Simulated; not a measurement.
**How InP absorbs and reflects light**

What colour and refractive index does InP have at this level of theory? The cell comes from an older database entry, whose edges can differ from later determinations, mostly by under a per cent.

Method: DFT, PBE, plane-wave PAW, default files, scalar-relativistic, independent-particle optical response without local fields.

The database entry behind the starting cell differs from later determinations by our own check (0.1 to 0.3 % short, probably kX units), so it need not match the best structure at ambient conditions.

### 1. The starting structure

The structure is cubic, space group F-43m (No. 216). Conventional cell: a = 5.861 Å, b = 5.861 Å, c = 5.861 Å, α = 90.00°, β = 90.00°, γ = 90.00°. Nearest to In lie 4 P at 2.54 Å. Nearest to P lie 4 In at 2.54 Å. Farther neighbours are not listed.

### 2. Ground state and bands

The self-consistent density comes first; it also tells whether there is a gap, which decides the occupations and the need for a Drude term.

This step: DFT, PBE, plane-wave PAW, default files, scalar-relativistic, ground state.

input.yaml

```yaml
crystal:
  lattice:
    - [0.0, 2.9305, 2.9305]
    - [2.9305, 0.0, 2.9305]
    - [2.9305, 2.9305, 0.0]
  atoms:
    - { symbol: In, position: [0.0, 0.0, 0.0] }
    - { symbol: P, position: [0.75, 0.75, 0.75] }
kpoints:
  mp_grid: { grid: [7, 7, 7] }
  band_path:
    path:
      - [[0.0, 0.0, 0.0], [0.5, 0.0, 0.5], [0.5, 0.25, 0.75], [0.375, 0.375, 0.75], [0.0, 0.0, 0.0], [0.5, 0.5, 0.5], [0.625, 0.25, 0.625], [0.5, 0.25, 0.75], [0.5, 0.5, 0.5], [0.375, 0.375, 0.75]]
      - [[0.625, 0.25, 0.625], [0.5, 0.0, 0.5]]
    npoints: 6
scf:
  occupations: { method: fermi_dirac, width: 0.05 }
  n_extra_bands: 6
hamiltonian:
  xc: pbe
  pseudopotentials: { kind: paw }
output:
  forces: true
  stress: true
  populations: true
  write_bands: true
  write_density: true
  write_potential: true
  elf: true
  volumetric_format: npy
```

The run is started by

```bash
dft run input.yaml --threads 4 --pin off --max-ram 8192MiB --backend cpu --events-out ev --progress --plain --runs-dir out
```

Numbers of over 12 decimals in the logs are rounded to 6 here.

Output:

```text
scf.n_extra_bands = 6 over 9 filled bands (N_el = 18.0): the run solves 15 bands
Engine: dft, x86_64-unknown-linux-gnu
Pseudopotentials: kind: paw
Pseudopotential: In, paw, valence charge 13, recommended cutoff 420 eV (normal), In.paw
Pseudopotential: P, paw, valence charge 5, recommended cutoff 420 eV (normal), P.paw
Functional definition: PBE
  parameter kappa = 0.804
  parameter beta = 0.066725
  exchange = pbe_x(kappa = kappa, mu = beta*pi^2/3)
  correlation = pbe_c(beta = beta)
Crystal: 2 atoms, lattice volume = 50.333 Å³
Basis set: ecut = 420 eV, 941 PW (Γ), exchange–correlation on 60×60×60 points (8 copies of the dense FFT grid, shifted against one another)
Bands: 15, of which v1, the nominal top of the filled ones, is band 9 counted from 1 (8 counted from 0)
Symmetry: 24 space group operations
Space group: F-43m (ITA 216), of the structure as read, at distance tolerance 3.7e-5 Å
k-points: 20 of 343 (time reversal used)
Non-local potential: In, projectors of the file, l = 0: 2, l = 1: 2, l = 2: 2, l = 3: 2
Non-local potential: P, projectors of the file, l = 0: 2, l = 1: 2, l = 2: 2
PAW form: soft (Blöchl's): semilocal exchange-correlation on the pseudo side does not see the compensation charge
PAW one-centre angular grid: In, 590 points (default); XC on 64 Gauss nodes
PAW one-centre angular grid: P, 110 points (default); XC on 64 Gauss nodes
Initial density: superposition of atomic densities (neutral atoms: chi_scale 0, normalization atom), corrected by the library's trained network
Initial wavefunctions: pseudopotential atomic-orbital guess
Functional: x = pbe(κ = 0.804, μ = 0.219515), c = pbe(β = 0.066725)
SCF iter   1: F=—  HF=-6353.980142 eV  |F-HF|=—  |Δ(HF+E_count)|=         —  Δρ=2.08e-3  dr2=4.21e-3  ethr=1.77e-3  ⟨swp⟩=6.4  Hψ=1922  notcnv=0
preconditioner: auto → none  [insulator: Δε(μ)=0.702 eV  Ē_g=16.274 eV  σ=0.050 eV  W_gap=1.00  n_scr=14 (ndim 8)  ℏωp=22.2 eV  f_vac=0.021  D(μ)=0.00/eV (n_scr^D=0)  ε∞_Penn≈2.9]
SCF iter   2: F=—  HF=-6353.978466 eV  |F-HF|=—  |Δ(HF+E_count)|=   1.68e-3  Δρ=1.52e-3  dr2=1.14e-3  ethr=2.34e-5  ⟨swp⟩=2.0  Hψ=709  notcnv=0  defer=24
SCF iter   3: F=—  HF=-6353.978087 eV  |F-HF|=—  |Δ(HF+E_count)|=   3.79e-4  Δρ=5.06e-4  dr2=1.18e-4  ethr=6.35e-6  ⟨swp⟩=2.2  Hψ=443  notcnv=0  defer=24
SCF iter   4: F=—  HF=-6353.978124 eV  |F-HF|=—  |Δ(HF+E_count)|=   3.72e-5  Δρ=2.49e-4  dr2=2.32e-5  ethr=6.55e-7  ⟨swp⟩=2.0  Hψ=453  notcnv=0  defer=24
SCF iter   5: F=—  HF=-6353.978113 eV  |F-HF|=—  |Δ(HF+E_count)|=   1.06e-5  Δρ=4.98e-5  dr2=1.54e-6  ethr=1.29e-7  ⟨swp⟩=2.0  Hψ=449  notcnv=0  defer=24
SCF iter   6: F=—  HF=-6353.978114 eV  |F-HF|=—  |Δ(HF+E_count)|=   3.57e-7  Δρ=2.23e-5  dr2=1.90e-7  ethr=8.57e-9  ⟨swp⟩=2.9  Hψ=476  notcnv=0  defer=24
SCF iter   7: F=-6353.978114 eV  HF=-6353.978114 eV  |F-HF|=1.04e-10  |Δ(HF+E_count)|=   5.77e-8  Δρ=1.14e-6  dr2=4.42e-10  ethr=5.56e-10  ⟨swp⟩=13.7  Hψ=2168  notcnv=0
SCF 1 converged in 7 iterations: F = -6353.978114 eV  dr2 = 4.42e-10
  greatest PAW one-centre occupation: 0.981 electrons in one spin orbital (limit 2), on the In atom at site 0 (counted from 0), in its partial waves of l = 2
NSCF: frozen V_eff on 62 k-points
SCF converged after 7 iterations
Free energy (F): -6353.978114 eV
Harris-Foulkes:  -6353.978114 eV  (|F-HF|=1.04e-10)
Internal energy: -6353.978107 eV  (E = F + TS)
E sigma→0 (E₀):  -6353.978110 eV
Entropy (-TS):   -0.000007 eV (-0.003 meV/atom)
Fermi energy:    7.384359 eV
--- Per-component energies (eV) ---
  E_band       = -52.076864
  E_kinetic    = 313.800540
  E_local      = -1398.268983  (includes V_loc(G=0)·N_el)
  E_nonlocal   = 401.497440
  E_hartree    = 551.633884
  E_xc         = -276.703110
  E_vxc        = -160.009188  (∫ρ·V_xc dr)
  E_paw        = -4725.229620  (= ΣΔE_a)
  E_vpaw       = -312.363986  (= ΣTr[D̂ρ^β])
  E_aug_tail   = 0.000030  (compensation charges beyond the density's cutoff)
  E_ewald      = -1220.708286
  E_smearing   = -0.000007  (= −TS)
  E_closure    = -0.000000  (closes the sum)
  Σ components = -6353.978114   (vs F -6353.978114, Δ=0.00e0)
--- Forces (eV/Å), atoms counted from 1 ---
  atom   1  In    -0.00000000     0.00000000    -0.00000000
  atom   2  P      0.00000000    -0.00000000     0.00000000
  max |Σ_I F_I| component: 7.40e-17 eV/Å
--- Stress (GPa, compression-positive) ---
        3.332924       0.000000      -0.000000
       -0.000000       3.332924       0.000000
        0.000000       0.000000       3.332924
  P = ⅓ Tr σ = 3.3329 GPa (33.329 kbar)
--- Band table (eV; the first three rows and the last of 20) ---
  k-point 0: bands = [... 5 lower, -4.5189, 6.9981, 6.9981, 6.9981, 7.7129, 11.0863, 11.0863, 11.0863, ... 2 higher]
  k-point 1: bands = [... 5 lower, -4.2869, 5.1858, 6.7632, 6.7632, 8.7348, 11.3313, 11.4321, 11.4321, ... 2 higher]
  k-point 2: bands = [... 5 lower, -3.6567, 3.0537, 6.3400, 6.3400, 8.7392, 11.8418, 11.8418, 12.7336, ... 2 higher]
  k-point 19: bands = [... 5 lower, -2.1352, 1.4362, 3.7492, 4.6444, 10.4256, 11.6957, 12.8855, 13.7816, ... 2 higher]
--- Löwdin populations: 2 sites ---
  site symbol       q [e]
     0     In     12.6943
     1      P      5.2618
  spilling = 0.002442 (of n_electrons = 18.000000)
```

Run time: 1.2 s. Hardware: 4 threads of Intel Xeon Platinum 8259CL at 2.50GHz (Skylake/Cascade Lake), shared host; peak memory 0.37 GiB; 3.9 s of CPU time.

Reading the cycles: dr2 is the Hartree energy of the density residual (eV), the measure of convergence; HF is the Harris–Foulkes estimate of the energy, which meets the free energy F at convergence.

This step gave:

| Property | Result |
| --- | --- |
| free energy | -6353.9781 eV |
| Fermi energy | 7.384 eV |
| gap by band count | 0.7148 eV |
| electrons | 18 |
| symmetry operations | 24 |
| pressure | 3.333 GPa |
| volume | 50.33 Å³ |
| gap on the path | 0.7148 eV |
| least direct gap on the path | 0.7148 eV |

There is a gap, 0.71 eV on the path, so no carriers' term is needed. The cell is left with a pressure of 3.3 GPa, as it stands unrelaxed at this level.

The electronic bands at the labelled points (eV, zero at the Fermi level; v1 is the highest filled band, c1 the lowest empty one):

```
    point      v4     v3     v2     v1    c1    c2    c3    c4
        Γ  -11.90  -0.39  -0.39  -0.39  0.33  3.70  3.70  3.70
  halfway  -11.00  -3.72  -1.79  -1.79  2.10  2.75  5.99  5.99
        X   -9.53  -6.13  -2.71  -2.71  1.38  1.88  8.82  9.20
  halfway   -9.49  -6.06  -3.04  -3.03  2.30  2.72  7.27  7.35
        W   -9.45  -5.98  -3.34  -3.30  3.90  3.99  5.18  5.82
  halfway   -9.50  -5.98  -3.59  -2.75  2.75  4.03  6.00  6.53
        K   -9.54  -5.99  -3.69  -2.33  1.98  4.00  7.12  7.15
  halfway  -10.92  -4.18  -2.39  -0.96  2.45  4.30  4.61  4.82
        Γ  -11.90  -0.39  -0.39  -0.39  0.33  3.70  3.70  3.70
  halfway  -11.23  -3.83  -0.94  -0.94  1.41  4.40  4.40  4.93
        L  -10.18  -6.12  -1.36  -1.36  1.12  4.42  4.42  6.72
  halfway   -9.93  -5.96  -2.88  -1.76  2.29  4.11  5.39  6.58
        U   -9.54  -5.99  -3.69  -2.33  1.98  4.00  7.12  7.15
  halfway   -9.50  -5.98  -3.59  -2.75  2.75  4.03  6.00  6.53
        W   -9.45  -5.98  -3.34  -3.30  3.90  3.99  5.18  5.82
  halfway   -9.86  -5.93  -3.08  -2.02  2.79  3.79  5.49  6.84
        L  -10.18  -6.12  -1.36  -1.36  1.12  4.42  4.42  6.72
  halfway   -9.93  -5.96  -2.88  -1.76  2.29  4.11  5.39  6.58
        K   -9.54  -5.99  -3.69  -2.33  1.98  4.00  7.12  7.15
jump to U   -9.54  -5.99  -3.69  -2.33  1.98  4.00  7.12  7.15
  halfway   -9.51  -6.10  -3.13  -2.61  1.66  2.49  8.00  8.31
        X   -9.53  -6.13  -2.71  -2.71  1.38  1.88  8.82  9.20
```

The electronic bands as a text plot (rows in eV, shown from -8.4 to 6.3 only):

```
    6.0 |    +       +++  +            +     +   +++        +
    5.4 |            ++    ++               +    ++ ++     +
    4.8 |  ++             ++++++      +   ++       +  ++ ++
    4.2 | +           ++++   +++++  +++++++++++++++++ ++++++++
    3.6 |++          ++        +++++               +++        +
    3.0 |  +++      +  +                         +   +
    2.3 |  ++++++  +    + +++++             +++ +     +    ++  +
    1.7 |     ++++++     +     +           +   +       +  +  ++++
    1.1 | +      +              ++ ++++++++             ++
    0.5 |+                        +
   -0.1 |*                        *
   -0.7 | *                  ***** ****
   -1.3 | ***              **  *** *   *****           ****
   -1.9 |    *            *               *****      *** ****
   -2.6 |  ** *****    ***   **     **         **   * *      ****
   -3.2 |          ****    **  *            **   *** *     **  *
   -3.8 |    *         ****           *       **** **        **
   -4.4 |                    **
   -5.0 |     **           **          *
   -5.6 |       *         *             *    **     **      *
   -6.2 |        *********               ****  *****  ****** ****
   -6.9 |
   -7.5 |
   -8.1 |
         Γ       X    W  K        Γ      L     U  W     L   K|U X
```

Valence density in the ac plane of a cell with a along [110], b along [-110] and c along [001] of the cube at fractional y = 0.000, with atoms of In and P within 0.2 Å of it. It is the smooth field of the valence electrons, not physical close to the nuclei.

Ten steps, logarithmic in the rise over the least value, from '0' (0 e/Å³) to '9' (11 e/Å³), each cell a mean:
```
98521011258986311011369
75310000135764210001246
33100000013332100000123
11000000001111000000011
00000000000000000000000
00000000000000000000000
00000000000000000000000
00001111000000001110000
00012222100000012221000
00123333210000123332100
00133333310001233333210
11233113321111343134311
22234224322222343234322
54334444334543344444334
86433333347875333333357
98522222358997322222479
```

ELF in the ac plane of a cell with a along [110], b along [-110] and c along [001] of the cube at fractional y = 0.000, with atoms of In and P within 0.2 Å of it. It is the smooth field of the valence electrons, not physical close to the nuclei.

Ten even steps from '0' (0.00) to '9' (0.86), each cell a mean:
```
01222332221002223332220
12221001222122211012222
22210000122222210001222
22100000012222100000122
11000000001110000000011
00000000000000000000000
00001110000000001110000
00013443100000124442000
00146886410001357875300
01478888641002578887520
02687447862014785358741
24795005973225882028852
23797118973225994049842
22489779842223699799632
01258998521012379997321
00235665320001246664210
```

(Continued in part 2 of 2.)

[Logs are printed without paths, hosts, clocks, repeated set-up lines and the standing remarks that a program may print on its own settings, such as how far it seeks lower states.]

[Hosts, paths, dates, database ids (printed as entryN), source tags and the programs' standing remarks are cut or masked in the printed files.]
